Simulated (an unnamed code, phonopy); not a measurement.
# Calculated records

```cif
data_cdo
_symmetry_space_group_name_H-M 'Fm-3m'
_symmetry_Int_Tables_number 225
_cell_length_a 4.6901
_cell_length_b 4.6901
_cell_length_c 4.6901
_cell_angle_alpha 90.000
_cell_angle_beta 90.000
_cell_angle_gamma 90.000
_cell_volume 103.17
loop_
_atom_site_label
_atom_site_type_symbol
_atom_site_symmetry_multiplicity
_atom_site_Wyckoff_symbol
_atom_site_fract_x
_atom_site_fract_y
_atom_site_fract_z
_atom_site_occupancy
Cd1 Cd 4 a 0.00000 0.00000 0.00000 1
O1 O 4 b 0.50000 0.00000 0.00000 1
_calc_subject 'Quasi-harmonic thermodynamics of CdO (Monteponite, Fm-3m)'
_calc_method 'DFT PBEsol, scalar-relativistic, plane waves, PAW'
_calc_program 'unnamed code and phonopy 4.10.0'
_calc_settings_of_one_run 'cutoff 487.2 eV, 12×12×12 k-mesh, Methfessel-Paxton occupations, smearing width 0.2 eV, search for lower states off, highest temperature 1200 K, menu sort converge, 4×4×4 q-mesh, PAW set soft 2'
_calc_cost '8 runs, 74 min in all on 8 threads of Arm Neoverse V1, shared host (the runs of this entry)'
_calc_notes 'The program’s warnings: thermal expansion settings. Between 298.15 and 1200 K the bulk modulus falls by 63 % and the Grüneisen parameter grows; in this range the quasi-harmonic approximation, which lacks anharmonicity at fixed volume, tends to overshoot. C_P at room temperature is 93 % of the classical 3R an atom; C_V is 90 %, and the rest is expansion work. In this metal the study includes the electrons’ free energy, which adds a term that grows with temperature, so the heat capacities need not level off at 3R. This functional closes the gap of a crystal that is a semiconductor, so the runs use smearing; on a Γ-centred mesh partly filled states at the band edge can then soften the optical modes and make the results hang on the k-mesh, which was not tested here.'
_calc_settings_of_these_figures 'PBEsol, 487.2 eV, k 12×12×12, q 4×4×4'
_calc_volume_expansion_coefficient_at_298_k '44.44 1e-6/K'
_calc_c_p_at_298_k '23.14 J/mol-atom/K'
_calc_entropy_at_298_k '29.57 J/mol-atom/K'
_calc_isothermal_bulk_modulus_at_298_k '131.1 GPa'
_calc_grueneisen_parameter_at_298_k '2.040'
_calc_volume_at_298_k '13.10 Å³/atom'
_calc_principal_linear_expansion_coefficients_at_298_k '14.81, 14.81, 14.81 1e-6/K'
```

[Logs are printed without paths, hosts, clocks, repeated set-up lines and the standing remarks that a program may print on its own settings, such as how far it seeks lower states.]

[Hosts, paths, dates, database ids (printed as entryN), source tags and the programs' standing remarks are cut or masked in the printed files.]

[A step with changed settings may run another functional than the one named; its input shows which.]

[Pressures of single members of a volume series are the stress at the run's cutoff; with an incomplete basis they can lie off −dE/dV of the same runs, and they are not shown converged.]
